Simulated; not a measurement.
# Charge state −1 of V_Al-H in Al2O3 (R-3c), part 2 of 2

One charge state (−1) of a complex in Al2O3 (R-3c), run in a cell of 80 host atoms with 1 Al taken out and 1 H put in.

Plane-wave PAW DFT, PBEsol; relaxation and single points of a defect supercell at fixed charge in a uniform background.

So far. Step 2 (Geometry, PBEsol): Neighbours of the added atoms: H80: O48 0.99, O25 2.16, O19 2.24 Å.

**3. Single point on the relaxed structure**

Level of this step: plane-wave PAW DFT, PBEsol; single point of a charged defect supercell on the structure relaxed with PBEsol.

Defect states can disperse in a cell of this size, so the energy is taken again at a 2×2×2 shifted mesh, on the relaxed structure. This run also reports how far each state near the gap is spread, and the spin density at the nuclei.

The sampling is now a 2×2×2 shifted mesh.

The input, qm1_M1.point/input.yaml:

```yaml
crystal:
  checkpoint: "../qm1_M1.relax.run"
  host: checkpoint
total_charge: -1
basis:
  ecutwfc: 420
  xc_grid: 2
hamiltonian:
  xc: pbesol
kpoints:
  mp_grid: { grid: [2, 2, 2], shift: [0.5, 0.5, 0.5] }
magnetization:
  spin_polarized: true
  initial_magnetization: 1
  spin_locking: { lock_magnetization: hard }
scf:
  occupations: { method: fermi_dirac, width: 0.01 }
  max_iter: 80
output:
  forces: true
  eigenvalues: true
  charged_corrections:
    epsilon: [3.3, 3.3, 3.26]
    static_epsilon: [9.72, 9.72, 11.81]
    defect_position: [0.426048, 0.426048, 0.426048]
  eigenstates: { localisation: true }
  populations: true
  efg: {}
checkpoint:
  read: "../qm1_M1.relax.run"
  write: "../qm1_M1.point.run"
  compress: false
  write_wavefunctions: false
  write_every: 100000
```

The run is started by

```bash
dft run input.yaml --threads 8 --pin off --max-ram 22609MiB --backend cpu --events-out ev --progress --plain --runs-dir out
```

Numbers of over 12 decimals in the logs are rounded to 6 here.

The program printed:

```text
[...]
crystal.checkpoint: the structure is that of <dir>, a `relax` run, at its step 8: its result, under pbesol at a charge of -1 e; 80 atoms read, 0 with a starting moment; crystal.structure_sha256 for this input is
[...]
Crystal: 80 atoms, lattice volume = 684.980 Å³
Basis set: ecut = 420 eV, 13367 PW (Γ), exchange–correlation on 144×144×144 points (8 copies of the dense FFT grid, shifted against one another)
Bands: 272, of which v1, the nominal top of the filled ones, is band 192 counted from 1 (191 counted from 0)
Symmetry: 1 space group operations
[...]
k-points: 4 of 8 (time reversal used)
[...]
Stability of the state it starts from, as read at its close in the collinear treatment: not read negative (Ritz values of 1 − χ₀K, real part plus size of imaginary part, from 0.99 to 1.1, by its mixing steps under no symmetry); [...]
Starting moments: Σ|m| = 1 μB on 80 of 80 sites; this step starts from the density that it was given
[...]
iter 1 solved again at ethr=1.45e-5 eV; its pass at ethr=3.10e-3 eV (dr2=5.56e-2 eV) is discarded
[...]
SCF iter  14: F=-43304.931535 eV  HF=-43304.931535 eV  |F-HF|=1.02e-10  |Δ(HF+E_count)|=   1.49e-9  Δρ=2.04e-7 (↑1.43e-7 ↓2.04e-7)  dr2=5.23e-10  dr2_m=4.21e-11  M=1.000 μB ∫|m|=1.076 μB  ethr=7.08e-12  ⟨swp⟩=2.2  Hψ=3473  notcnv=0
SCF 1 converged in 14 iterations: F = -43304.931535 eV  dr2 = 5.23e-10
[...]
SCF converged after 14 iterations
[...]
Magnetization: 1.0000 μB (192.0000 up, 191.0000 down)
Absolute magnetization: 1.0769 μB (∫|ρ↑−ρ↓|, with the PAW one-centre terms)
[...]
Per-site moments (μB) at R_I (Å): [(-0.00079983, 0.769504), (-7.209677968770116e-5, 0.765149), (1.1031551150422647e-5, 0.764353), [... 77 left out ...]
Free energy (F): -43304.931535 eV
[...]
Internal energy: -43304.927034 eV  (E = F + TS)
E sigma→0 (E₀):  -43304.929284 eV
Entropy (-TS):   -0.004502 eV (-0.056 meV/atom)
Fermi energy:    7.712002 (↑ 10.592168, ↓ 7.712002) eV
[...]
--- Forces (eV/Å), atoms counted from 1 ---
  atom   1  Al    -0.00313533     0.00391852    -0.03638962
  atom   2  Al    -0.00224360    -0.00272716     0.01617194
  [... 14 atoms left out ...]
  atom  17  O      0.02852347     0.00660989     0.00752625
  [... 1 atom left out ...]
  atom  19  O      0.01057681     0.01481203    -0.03208173
  [... 4 atoms left out ...]
  atom  24  O      0.01324896    -0.00965276     0.01612962
  atom  25  O      0.02581163    -0.02456571    -0.02089016
  [... 6 atoms left out ...]
  atom  32  Al     0.01524248    -0.01428720     0.05147820
  [... 13 atoms left out ...]
  atom  46  O      0.00435095    -0.00951941     0.01647114
  [... 1 atom left out ...]
  atom  48  O      0.03916976    -0.01224547    -0.01997741
  [... 13 atoms left out ...]
  atom  62  Al    -0.03949571    -0.01479765     0.09332423
  [... 17 atoms left out ...]
  atom  80  H     -0.05724098     0.01005679     0.01149293
  max |Σ_I F_I| component: 7.38e-6 eV/Å
--- PAW observables at the nuclei: V_zz in 10²¹ V/m², potentials from the cell's mean, atoms counted from 1 ---
  atom   1  Al V_zz =    +0.371458   η = 0.4827   by run symmetry: allowed
            electrostatic potential = -1231.618917 V   contact ρ = 10036.753826 e/Å³   contact ρ_s (e/Å³): all electrons -0.047581, valence -0.048071
  [... 30 lines on atoms farther from the defect left out ...]
  atom  17  O  V_zz =    -2.924728   η = 0.8659   by run symmetry: allowed
[...]
atom  19  O  V_zz =    -3.042359   η = 0.4663   by run symmetry: allowed
[...]
atom  24  O  V_zz =    +2.327219   η = 0.8842   by run symmetry: allowed
[...]
atom  25  O  V_zz =    -3.014449   η = 0.2942   by run symmetry: allowed
[...]
atom  32  Al V_zz =    -0.893692   η = 0.8153   by run symmetry: allowed
[...]
atom  46  O  V_zz =    -2.681258   η = 0.8640   by run symmetry: allowed
[...]
atom  48  O  V_zz =    +9.530564   η = 0.5084   by run symmetry: allowed
[...]
atom  62  Al V_zz =    +0.945317   η = 0.8703   by run symmetry: allowed
[...]
atom  80  H  V_zz =    +3.302725   η = 0.0393   by run symmetry: allowed
[...]
F Makov-Payne    = n/a  (the rows are of the electrons' constant alone; dft place-levels tells what screens the charge)
[...]
--- Band table (eV; the first three rows and the last of 8) ---
[...]
[... further k-points left out ...]
--- Löwdin populations: 80 sites ---
  site symbol       q [e]    m [muB]
     0     Al      1.7480    -0.0053
     1     Al      1.7436    -0.0004
  [... 14 atoms left out ...]
    16      O      6.7735     0.1155
  [... 1 atom left out ...]
    18      O      6.7383     0.2029
  [... 4 atoms left out ...]
    23      O      6.7653     0.1284
    24      O      6.7470     0.1833
  [... 6 atoms left out ...]
    31     Al      1.7356    -0.0061
  [... 13 atoms left out ...]
    45      O      6.7789     0.1106
  [... 1 atom left out ...]
    47      O      6.6616    -0.0001
  [... 13 atoms left out ...]
    61     Al      1.7391    -0.0052
  [... 17 atoms left out ...]
    79      H      0.5888    -0.0017
  spilling = 0.008159 (of n_electrons = 383.000000)
```

Elapsed: 1.7 min, on 8 threads of Arm Neoverse V2, shared host; peak memory 6.5 GiB.

Under PBEsol at a 2×2×2 shifted mesh the largest force component on this structure is 0.09 eV/Å.

States next to the filling edge at the first k-point, on the run's own zero (eigenstates.tsv). The participation number counts the atoms that a state is spread over, of 80; bands count from 0.

```tsv
spin	band	energy (eV)	occupation	participation	largest share on	share
down	185	7.152	1.00	41.2	O9	0.05
down	186	7.189	1.00	34.0	O8	0.07
down	187	7.315	1.00	15.1	O25	0.19
down	188	7.571	1.00	8.8	O17	0.24
down	189	7.613	1.00	8.8	O46	0.23
down	190	7.676	0.97	4.5	O24	0.45
down	191	7.789	0.00	8.8	O19	0.21
down	192	13.681	0.00	79.0	O57	0.02
down	193	15.150	0.00	78.2	H80	0.02
down	194	16.147	0.00	50.0	H80	0.07
down	195	16.265	0.00	46.1	H80	0.09
up	186	7.125	1.00	32.5	O8	0.07
up	187	7.202	1.00	36.9	O25	0.06
up	188	7.378	1.00	16.2	O25	0.16
up	189	7.388	1.00	14.4	O17	0.14
up	190	7.446	1.00	9.5	O46	0.23
up	191	7.510	1.00	10.6	O24	0.23
up	192	13.670	0.00	79.0	O57	0.02
up	193	15.137	0.00	78.2	H80	0.02
up	194	16.137	0.00	46.5	H80	0.08
up	195	16.254	0.00	46.5	H80	0.09
up	196	16.401	0.00	70.7	Al53	0.03
```

Valence electrons by atom (Löwdin), nearest atoms first, with the excess over far atoms of the same element, which can also hold differences between inequivalent host sites (the log counts sites from 0):

```tsv
atom	distance from the centre (Å)	electrons	excess
H80	1.03	0.589	-
O48	1.89	6.662	-0.119
O25	1.97	6.747	-0.034
O19	1.98	6.738	-0.043
O46	2.11	6.779	-0.002
O17	2.11	6.774	-0.008
O24	2.12	6.765	-0.016
Al1	2.49	1.748	0.005
```

The largest moments in the atoms' spheres: O19 0.16, O25 0.15, O24 0.10, O17 0.09, O46 0.09, O78 0.04 μB.

Isotropic hyperfine couplings from the contact spin densities (Fermi contact term with core polarisation, no dipolar part), the largest:

```tsv
atom	isotope	distance from the centre (Å)	contact spin density (e/Å³)	A (MHz)
O25	17O	1.97	0.145	-13.0
O19	17O	1.98	0.142	-12.7
Al32	27Al	2.67	-0.0599	-10.3
Al62	27Al	2.69	-0.0521	-9.0
Al1	27Al	2.49	-0.0476	-8.2
Al33	27Al	3.50	-0.0396	-6.8
Al10	27Al	3.22	-0.0383	-6.6
O17	17O	2.11	0.0732	-6.6
Al63	27Al	3.51	-0.0366	-6.3
Al20	27Al	3.20	-0.0342	-5.9
```

From the caveats of place-levels on the PBEsol run of this state at a 2×2×2 shifted mesh, each cut to its opening words:

- charge −1 (1 μB): it parts from the run at its places by a charge that spreads by about 2.7 Å along one vector (1.4 Å or more is wide), by its potential at epsilon [3.3, 3.3, [...]
- charge −1 (1 μB): its displacements don't fall off away from the defect: farther atoms stand 0.013 Å off the host's places

**4. Results**

* charge: −1
* total moment: 1.00 μB, locked in the input
* energy gained in the first finished relaxation of this state as set up: 3.22 eV, from the start as set up
* largest displacement from the places given at the start: 0.37 Å
* atoms nearest to the centre: H 1.03, O 1.89, O 1.97, O 1.98, O 2.11, O 2.11, O 2.12 Å
* correction by place-levels, image charge and alignment (PBEsol): 0.49 eV
* states at the filling edge: filled in part
* largest moment in an atom's sphere: 0.16 μB on O19; 1 other comes within a tenth of that

**Reading.** At charge −1 the cell relaxes by 3.22 eV from its start (a figure that depends in part on that start) in its first finished relaxation; after the last one (PBEsol) atoms stand up to 0.37 Å from the places given at the start. place-levels (PBEsol) holds charge −1 at 1 μB, and puts (0/−1) at 0.56 eV and (−1/−2) at 1.16 eV above the valence top, with a gap of 6.03 eV. The energy fell by 3.224 eV from the randomly displaced start; against the sites as typed, H80 ends farthest off, by 0.37 Å, once the mean shift is taken out. Against a neutral run at the same places, place-levels reads the difference in charge as wide (2.68 Å where it is widest against the cell, wide from 1.36 Å); the carrier so read can be that of either run. Under PBEsol at a 2×2×2 shifted mesh, some levels at the filling edge are filled in part, under a smearing of 0.01 eV. Keep in mind: PBEsol makes the gap too small and tends to spread out bound carriers.

[Logs are printed without paths, hosts, clocks, repeated set-up lines and the standing remarks that a program may print on its own settings, such as how far it seeks lower states.]

[Hosts, paths, dates, database ids (printed as entryN), source tags and the programs' standing remarks are cut or masked in the printed files.]

[A defect's name tells the site on which it was built; relaxed atoms can leave that site.]

[For some hosts the program warned that the k-mesh of the response run may be too coarse for force constants and the static dielectric constant; such warnings are not shown here.]
